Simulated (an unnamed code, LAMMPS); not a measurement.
## Amorphous poly(p-phenylene) (as short chains C38H30) at 300 K (204 atoms): cheaper and dearer calculations compared

Aim: see how far forces, energy, pressure and gap of amorphous poly(p-phenylene) (as short chains C38H30) at 300 K (204 atoms) move when the settings change, and what each change costs. A setting counts as converged where the r.m.s. difference of forces stays under 1 % of the r.m.s. force.

Method: Kohn-Sham DFT, PBE+D3(BJ), PAW (set soft_2), plane waves, in the unnamed code.

## 1. The structure

The cell holds 204 atoms: 114 C and 90 H. Cell: a = 12.860 Å, b = 12.860 Å, c = 12.860 Å, α = 90.0°, β = 90.0°, γ = 90.0°. 3 poly(p-phenylene) chains of 6 units with methyl end groups placed at random, at 1.14 g/cm³; overlaps pushed apart, then 20 ps at 800 K with MMFF94 bonds, angles, torsions, charges and radii (Halgren, J. Comput. Chem. 17, 490 (1996)) in harmonic and 12-6 forms. Snapshot after 30 ps at 300 K and fixed volume.

What the set-up can't give: The network of contacts between molecules at the start is that of the classical potential that made the cell, and needn't be the one that DFT or experiment would give. The density was typed from a rule of thumb and may lie off the real one at this temperature. Only the Γ point is sampled, in a cell whose shortest periodic width is 13 Å.

## 2. The classical run that made the cell

A classical potential supplies the starting structure, since it reaches far longer times than DFT.

This step: classical MD, MMFF94 bonds, angles, torsions, charges and radii (Halgren, J. Comput. Chem. 17, 490 (1996)) in harmonic and 12-6 forms; charges of ions scaled by 0.8 (LAMMPS 22 Jul 2025 - Update 4).

The input, in.lmp:

```
# amorphous poly(p-phenylene)
units real
atom_style full
boundary p p p
bond_style harmonic
angle_style harmonic
dihedral_style opls
improper_style harmonic
special_bonds lj 0 0 0.5 coul 0 0 0.75
read_data data.lmp
neigh_modify delay 0 every 1 check yes one 4000
comm_modify cutoff 12.0
timestep 0.5
thermo_style custom step time temp pe press density
thermo_modify norm yes
# push overlapping molecules apart
pair_style soft 2.6
pair_coeff * * 0.0
variable a equal ramp(1,60)
fix ad all adapt 1 pair soft a * * v_a
velocity all create 800 64418 mom yes dist gaussian
fix lim all nve/limit 0.03
fix lan all langevin 800 800 50 64419 zero yes
thermo 1000
run 3000 post no
unfix ad
pair_style lj/cut/coul/long 9.0
pair_modify mix arithmetic tail yes
pair_coeff 1 1 0.0678 3.3680   # C
pair_coeff 2 2 0.0678 3.5860   # C
pair_coeff 3 3 0.0216 2.5400   # H
kspace_style pppm 1.0e-4
thermo 100
minimize 1e-5 1e-3 300 3000
# [... 15 lines left out ...]
compute msd all msd com yes
thermo 7500
fix md all nvt temp 300 300 100
run 30000 post no
print "== T300: mean square displacement over the hold $(c_msd[4]:%.2f) A^2"
unfix md
uncompute msd
write_dump all custom T300.dump id type xs ys zs modify sort id
```

On the command line:

```bash
lmp -in in.lmp -log none -nocite
```

Numbers of over 12 decimals in the logs are rounded to 6 here.

The log of the run:

```text
LAMMPS (22 Jul 2025 - Update 4)
Reading data file ...
  orthogonal box = (0 0 0) to (12.85967 12.85967 12.85967)
  204 atoms
  orthogonal box = (0 0 0) to (12.85967 12.85967 12.85967)
  219 bonds
  360 angles
  528 dihedrals
  108 impropers
   Step          Time           Temp          PotEng         Press         Density
         0   0              800            1.0180271     -32170.063      1.1399996
      1000   500            694.08127      2.7876909      10818.802      1.1399996
      2000   1000           664.1385       2.6891822      33271.436      1.1399996
      3000   1500           703.29584      2.8271417      28368.218      1.1399996
[... 28 lines left out ...]
   Step          Time           Temp          PotEng         Press         Density
[... 4 lines left out ...]
   Step          Time           Temp          PotEng         Press         Density
[... 2 lines left out ...]
     52500   51500          286.39853      1.4463352      4941.3501      1.1399996
     60000   59000          316.91363      1.3318749      1865.4485      1.1399996
     67500   66500          282.78417      1.4064881      8072.9762      1.1399996
     72000   71000          285.84455      1.4305663      14343.591      1.1399996
== T300: mean square displacement over the hold 0.34 A^2
```

The input also reads data.lmp (atoms, bonds and types; not printed here).

## 3. Plane-wave single point

The first run fixes the reference, at a cutoff of 420 eV.

The input, input.yaml:

```yaml
crystal:
  lattice:
    - [12.85967, 0.0, 0.0]
    - [0.0, 12.85967, 0.0]
    - [0.0, 0.0, 12.85967]
  atoms:
    - { symbol: C, position: [0.47175, 0.57763, 0.26326] }
    - { symbol: C, position: [0.49167, 0.46834, 0.23674] }
    - { symbol: C, position: [0.4936, 0.4414, 0.13658] }
    - { symbol: C, position: [0.53244, 0.34418, 0.10552] }
    - { symbol: C, position: [0.55446, 0.2662, 0.1778] }
    - { symbol: C, position: [0.5498, 0.30018, 0.28165] }
    - { symbol: C, position: [0.52654, 0.40274, 0.30787] }
    - { symbol: C, position: [0.57193, 0.16093, 0.14031] }
    - { symbol: C, position: [0.6723, 0.12368, 0.12139] }
    - { symbol: C, position: [0.68317, 0.02207, 0.08877] }
    - { symbol: C, position: [0.59995, 0.9492, 0.08226] }
    - { symbol: C, position: [0.50101, 0.98963, 0.10139] }
    - { symbol: C, position: [0.49168, 0.09231, 0.13689] }
    - { symbol: C, position: [0.62028, 0.84032, 0.0567] }
    - { symbol: C, position: [0.70806, 0.79751, 0.10093] }
    - { symbol: C, position: [0.72693, 0.69239, 0.07373] }
    - { symbol: C, position: [0.65232, 0.63289, 0.0236] }
    - { symbol: C, position: [0.5665, 0.67848, 0.98669] }
    - { symbol: C, position: [0.54229, 0.78315, 0.00637] }
    - { symbol: C, position: [0.68464, 0.52903, 0.98518] }
    - { symbol: C, position: [0.75502, 0.46646, 0.03807] }
    - { symbol: C, position: [0.78011, 0.36363, 0.0038] }
    - { symbol: C, position: [0.73392, 0.32223, 0.91372] }
    - { symbol: C, position: [0.66938, 0.38679, 0.86342] }
    - { symbol: C, position: [0.64378, 0.48701, 0.89409] }
    - { symbol: C, position: [0.7593, 0.21588, 0.88635] }
    - { symbol: C, position: [0.68595, 0.1499, 0.83505] }
    - { symbol: C, position: [0.71547, 0.04985, 0.81638] }
    - { symbol: C, position: [0.8182, 0.01357, 0.84185] }
    - { symbol: C, position: [0.88457, 0.08105, 0.89374] }
    - { symbol: C, position: [0.8588, 0.17993, 0.91179] }
    - { symbol: C, position: [0.84717, 0.90223, 0.82628] }
    [... 166 atom lines left out ...]
    - { symbol: H, position: [0.08787, 0.59418, 0.60484] }
    - { symbol: H, position: [0.00912, 0.83746, 0.38639] }
    - { symbol: H, position: [0.20837, 0.8558, 0.35724] }
    - { symbol: H, position: [0.8886, 0.6287, 0.52528] }
    - { symbol: H, position: [0.9114, 0.73454, 0.59716] }
    - { symbol: H, position: [0.87169, 0.74833, 0.46692] }
kpoints:
  mp_grid: { grid: [1, 1, 1] }
hamiltonian:
  xc: pbe
  dispersion: d3bj
scf:
  occupations: { method: fixed }
output:
  forces: true
  stress: true
  populations: true
  dos:
    method: { smearing: { sigma: 0.15 } }
    de: 0.1
    projected: { site_lists: { C: [C], H: [H] } }
  eigenvalues: true
  write_density: true
  write_potential: true
  volumetric_format: npy
```

On the command line:

```bash
dft run input.yaml --threads 8 --pin off --max-ram 15872MiB --backend cpu --events-out ev --progress --plain --runs-dir out
```

The log of the run:

```text
Engine: dft, x86_64-unknown-linux-gnu
Pseudopotentials: kind: paw
Pseudopotential: C, paw, valence charge 4, recommended cutoff 420 eV (normal), C.paw
Pseudopotential: H, paw, valence charge 1, recommended cutoff 420 eV (normal), H.paw
Functional definition: PBE
  parameter kappa = 0.804
  parameter beta = 0.066725
  exchange = pbe_x(kappa = kappa, mu = beta*pi^2/3)
  correlation = pbe_c(beta = beta)
Crystal: 204 atoms, lattice volume = 2126.618 Å³
Basis set: ecut = 420 eV, 41755 PW (Γ), exchange–correlation on 180×180×180 points (8 copies of the dense FFT grid, shifted against one another)
Bands: 477, of which v1, the nominal top of the filled ones, is band 273 counted from 1 (272 counted from 0)
Symmetry: 1 space group operations
Space group: P1 (ITA 1), of the structure as read, at distance tolerance 1.3e-4 Å
k-points: 1
Non-local potential: C, projectors of the file, l = 0: 2, l = 1: 2, l = 2: 1
Non-local potential: H, projectors of the file, l = 0: 2, l = 1: 1
PAW form: soft (Blöchl's): semilocal exchange-correlation on the pseudo side does not see the compensation charge
PAW one-centre angular grid: C, 110 points (default); XC on 64 Gauss nodes
PAW one-centre angular grid: H, 110 points (default); XC on 64 Gauss nodes
Initial density: superposition of atomic densities (neutral atoms: chi_scale 0, normalization atom), corrected by the library's trained network
Initial wavefunctions: pseudopotential atomic-orbital guess
Functional: x = pbe(κ = 0.804, μ = 0.219515), c = pbe(β = 0.066725)
SCF iter   1: F=—  HF=-30044.140944 eV  |F-HF|=—  |Δ(HF+E_count)|=         —  Δρ=3.63e-3  dr2=3.95e-1  ethr=1.77e-3  ⟨swp⟩=5.0  Hψ=1665  notcnv=0  defer=202
preconditioner: auto → Resta (q_TF=auto, 2.175 Å⁻¹)  ε∞=2.5  [insulator: Δε(μ)=2.741 eV  Ē_g=15.131 eV  n_scr=364 (ndim 8)  ℏωp=18.8 eV  f_vac=0.204  ε∞_Penn≈2.5]
SCF iter   2: F=—  HF=-30044.107223 eV  |F-HF|=—  |Δ(HF+E_count)|=   3.37e-2  Δρ=1.82e-3  dr2=7.22e-2  ethr=7.24e-5  ⟨swp⟩=3.0  Hψ=824  notcnv=0  defer=202
SCF iter   3: F=—  HF=-30044.123338 eV  |F-HF|=—  |Δ(HF+E_count)|=   1.61e-2  Δρ=6.81e-4  dr2=1.39e-2  ethr=1.32e-5  ⟨swp⟩=2.0  Hψ=456  notcnv=0  defer=202
SCF iter   4: F=—  HF=-30044.125515 eV  |F-HF|=—  |Δ(HF+E_count)|=   2.18e-3  Δρ=2.06e-4  dr2=1.80e-3  ethr=2.54e-6  ⟨swp⟩=2.0  Hψ=500  notcnv=0  defer=202
SCF iter   5: F=—  HF=-30044.125678 eV  |F-HF|=—  |Δ(HF+E_count)|=   1.64e-4  Δρ=9.02e-5  dr2=3.09e-4  ethr=3.31e-7  ⟨swp⟩=2.0  Hψ=511  notcnv=0  defer=202
SCF iter   6: F=—  HF=-30044.125632 eV  |F-HF|=—  |Δ(HF+E_count)|=   4.62e-5  Δρ=3.38e-5  dr2=3.59e-5  ethr=5.65e-8  ⟨swp⟩=2.0  Hψ=533  notcnv=0  defer=201
SCF iter   7: F=—  HF=-30044.125549 eV  |F-HF|=—  |Δ(HF+E_count)|=   8.28e-5  Δρ=1.13e-5  dr2=4.20e-6  ethr=6.57e-9  ⟨swp⟩=2.0  Hψ=688  notcnv=0  defer=198
SCF iter   8: F=—  HF=-30044.125548 eV  |F-HF|=—  |Δ(HF+E_count)|=   1.46e-6  Δρ=4.05e-6  dr2=4.80e-7  ethr=7.69e-10  ⟨swp⟩=2.0  Hψ=534  notcnv=0  defer=198
SCF iter   9: F=-30044.125548 eV  HF=-30044.125548 eV  |F-HF|=7.55e-8  |Δ(HF+E_count)|=   1.17e-7  Δρ=1.64e-6  dr2=9.12e-8  ethr=1.83e-11  ⟨swp⟩=24.0  Hψ=4812  notcnv=0
SCF 1 converged in 9 iterations: F = -30044.125548 eV  dr2 = 9.12e-8
  greatest PAW one-centre occupation: 0.700 electrons in one spin orbital (limit 2), on the C atom at site 1 (counted from 0), in its partial waves of l = 0
WARN: The input density's exchange-correlation potential varies sharply where the density is thin. Do not read a vacuum level from v_tot or v_xc, or from such a field of the output density. On a cell that repeats whose density bears no net charge and no dipole along the vacuum's axis use v_es (v_loc + v_h of the components); [...]
SCF converged after 9 iterations
Free energy (F): -30044.125548 eV
Harris-Foulkes:  -30044.125548 eV  (|F-HF|=7.55e-8)
Internal energy: -30044.125548 eV  (E = F + TS)
E sigma→0 (E₀):  -30044.125548 eV
Fermi energy:    0.647320 eV
--- Per-component energies (eV) ---
  E_band       = -3544.366314
  E_kinetic    = 11671.302180
  E_local      = -35094.637358  (includes V_loc(G=0)·N_el)
  E_nonlocal   = 3304.162335
  E_hartree    = 12628.039887
  E_xc         = -6294.384020
  E_vxc        = -7830.140273  (∫ρ·V_xc dr)
  E_paw        = -11386.556254  (= ΣΔE_a)
  E_vpaw       = -850.999468  (= ΣTr[D̂ρ^β])
  E_aug_tail   = -0.125100  (compensation charges beyond the density's cutoff)
  E_ewald      = -4856.888219
  E_disp       = -15.038998  (pairwise vdW)
  E_smearing   = -0.000000  (= −TS)
  E_closure    = -0.000000  (closes the sum)
  Σ components = -30044.125548   (vs F -30044.125548, Δ=0.00e0)
--- Forces (eV/Å), atoms counted from 1 ---
  atom   1  C      0.11354675     0.43921420     1.02093077
  atom   2  C     -0.07399345     3.04659862    -0.29768483
  atom   3  C      0.86210507    -2.30024269    -2.10626353
  atom   4  C     -1.34265971     0.08113079    -0.31422805
  atom   5  C     -0.34380699     1.96878689     0.12110201
  atom   6  C      0.85877270    -1.13123255     0.00995098
  atom   7  C      0.39205169    -3.56725394     2.61990943
  atom   8  C      1.78386688     0.18877633     1.15309048
  atom   9  C     -0.54043563    -0.29433347    -0.26714340
  atom  10  C      0.91713371    -0.50242940     0.31829513
  atom  11  C      0.68348708     1.54482124    -0.37709623
  atom  12  C      1.14201952     0.55525156     0.85226617
  atom  13  C     -1.69805581    -0.65682773    -1.35799020
  atom  14  C     -1.64714601     1.96794441     1.15125357
[...]
atom 203  H     -0.07650594     0.37566520     0.43813903
  atom 204  H      0.65554901    -0.21189346     0.24926486
  max |Σ_I F_I| component: 1.33e-5 eV/Å
--- Stress (GPa, compression-positive) ---
        4.466233       0.123214       0.673645
        0.123214       4.087972      -0.785756
        0.673644      -0.785757       4.709411
  P = ⅓ Tr σ = 4.4212 GPa (44.212 kbar)
--- Band table (eV) ---
  k-point 0: bands = ["-16.4423", "-16.3394", "-16.2965", "-16.1617", [... 461 levels ...], "11.8013", "11.8211", "11.8836", "11.9194", "11.9599", "11.9691", "12.0007", "12.0187", "12.0585", "12.0620", "12.1068", "12.1282"]
--- Löwdin populations: 204 sites ---
  site symbol       q [e]
     0      C      4.4602
     1      C      3.9399
     2      C      4.1411
[...]
203      H      0.8183
  spilling = 0.011780 (of n_electrons = 546.000000)
```

Run time: 14 s. Hardware: 8 threads of Intel Xeon Platinum 8488C (Sapphire Rapids), shared host; peak memory 3 GiB.

In the SCF lines HF is the Harris–Foulkes energy and dr2 the Hartree energy of the density residual, in eV; the loop may stop once dr2 is under the threshold and the program's other checks hold. Hψ counts applications of the Hamiltonian.

The program notes that the exchange-correlation potential is rough where the density is thin.

Read from the output:

| Item | Value |
| --- | --- |
| free energy | -30044.1255 eV |
| free energy per atom | -147.2751 eV/atom |
| SCF cycles | 9 |
| pressure | 4.421 GPa |
| r.m.s. force component | 1.011 eV/Å |
| longest force | 4.627 eV/Å |
| Fermi energy | 0.6473 eV |
| gap (highest filled to lowest empty level) | 2.739 eV |
| spilling of the projection | 0.01178 |

The r.m.s. force component of 1.0 eV/Å and the pressure of 4.4 GPa set the scale for the differences below.

## 4. Norm-conserving potentials (1116 eV)

Another set of potentials is tried, to see how much of the result hangs on them. Both sets freeze the same number of core electrons. Besides, the cutoff goes from 420 to 1116 eV.

This step: Kohn-Sham DFT, PBE+D3(BJ), norm-conserving pseudopotentials, plane waves (unnamed code).

input.yaml, the sections that differ from step 3:

```yaml
hamiltonian:
  xc: pbe
  dispersion: d3bj
  pseudopotentials: { kind: nc }
output:
  forces: true
  stress: true
  populations: true
  dos:
    method: { smearing: { sigma: 0.1 } }
    de: 0.1
    projected: { site_lists: { C: [C], H: [H] } }
  eigenvalues: true
# crystal, kpoints, scf: as in step 3
```

The log of the run:

```text
[...]
Crystal: 204 atoms, lattice volume = 2126.618 Å³
Basis set: ecut = 1115.666836 eV, 180083 PW (Γ), exchange–correlation on 288×288×288 points (8 copies of the dense FFT grid, shifted against one another)
Bands: 477, of which v1, the nominal top of the filled ones, is band 273 counted from 1 (272 counted from 0)
Symmetry: 1 space group operations
[...]
k-points: 1
[...]
SCF iter   1: F=—  HF=-20261.860063 eV  |F-HF|=—  |Δ(HF+E_count)|=         —  Δρ=1.21e-1  dr2=3.19e2  ethr=3.10e-3  ⟨swp⟩=6.0  Hψ=2152  notcnv=0  defer=199
[...]
SCF iter  11: F=—  HF=-20137.536050 eV  |F-HF|=—  |Δ(HF+E_count)|=   5.10e-7  Δρ=2.47e-6  dr2=2.02e-7  ethr=4.21e-10  ⟨swp⟩=2.0  Hψ=498  notcnv=0  defer=201
SCF iter  12: F=-20137.536050 eV  HF=-20137.536050 eV  |F-HF|=1.12e-8  |Δ(HF+E_count)|=   3.93e-9  Δρ=1.11e-6  dr2=3.84e-8  ethr=1.83e-11  ⟨swp⟩=24.0  Hψ=5178  notcnv=0
SCF 1 converged in 12 iterations: F = -20137.536050 eV  dr2 = 3.84e-8
SCF converged after 12 iterations
Free energy (F): -20137.536050 eV
[...]
Internal energy: -20137.536050 eV  (E = F + TS)
E sigma→0 (E₀):  -20137.536050 eV
Fermi energy:    0.658971 eV
[...]
Σ components = -20137.536050   (vs F -20137.536050, Δ=0.00e0)
--- Forces (eV/Å), atoms counted from 1 ---
  atom   1  C      0.10581609     0.44545110     1.02276763
  atom   2  C     -0.06836759     3.04076649    -0.29611130
  atom   3  C      0.85487513    -2.28572444    -2.11708545
  atom   4  C     -1.34701505     0.07946763    -0.32821546
[...]
atom 204  H      0.66014599    -0.21576364     0.25315413
  max |Σ_I F_I| component: 2.21e-5 eV/Å
--- Stress (GPa, compression-positive) ---
        4.391458       0.118849       0.664966
        0.118849       4.019463      -0.776247
        0.664966      -0.776247       4.652145
  P = ⅓ Tr σ = 4.3544 GPa (43.544 kbar)
--- Band table (eV) ---
[...]
--- Löwdin populations: 204 sites ---
  site symbol       q [e]
     0      C      4.4328
     1      C      3.9394
     2      C      4.1295
[...]
203      H      0.8247
  spilling = 0.012339 (of n_electrons = 546.000000)
```

Wall time 50 s (8 threads); peak memory 9.9 GiB; 6.1 min of CPU time.

Forces differ from the reference by 8.4 meV/Å r.m.s., 0.83 % of their size; the pressure by -0.067 GPa. It took 50 s and 12 cycles; the reference's time can't be set against it, since the two runs asked for unlike analyses.

(Part 1 of 3 ends here.)

[Logs are printed without paths, hosts, clocks, repeated set-up lines and the standing remarks that a program may print on its own settings, such as how far it seeks lower states.]

[Hosts, paths, dates, database ids (printed as entryN), source tags and the programs' standing remarks are cut or masked in the printed files.]

[The MMFF94 radii named for the starting cell were scaled by 0.96; in molecules described by MMFF94, hydrogen bound to N, O or S took a small fixed 12-6 site in their place.]
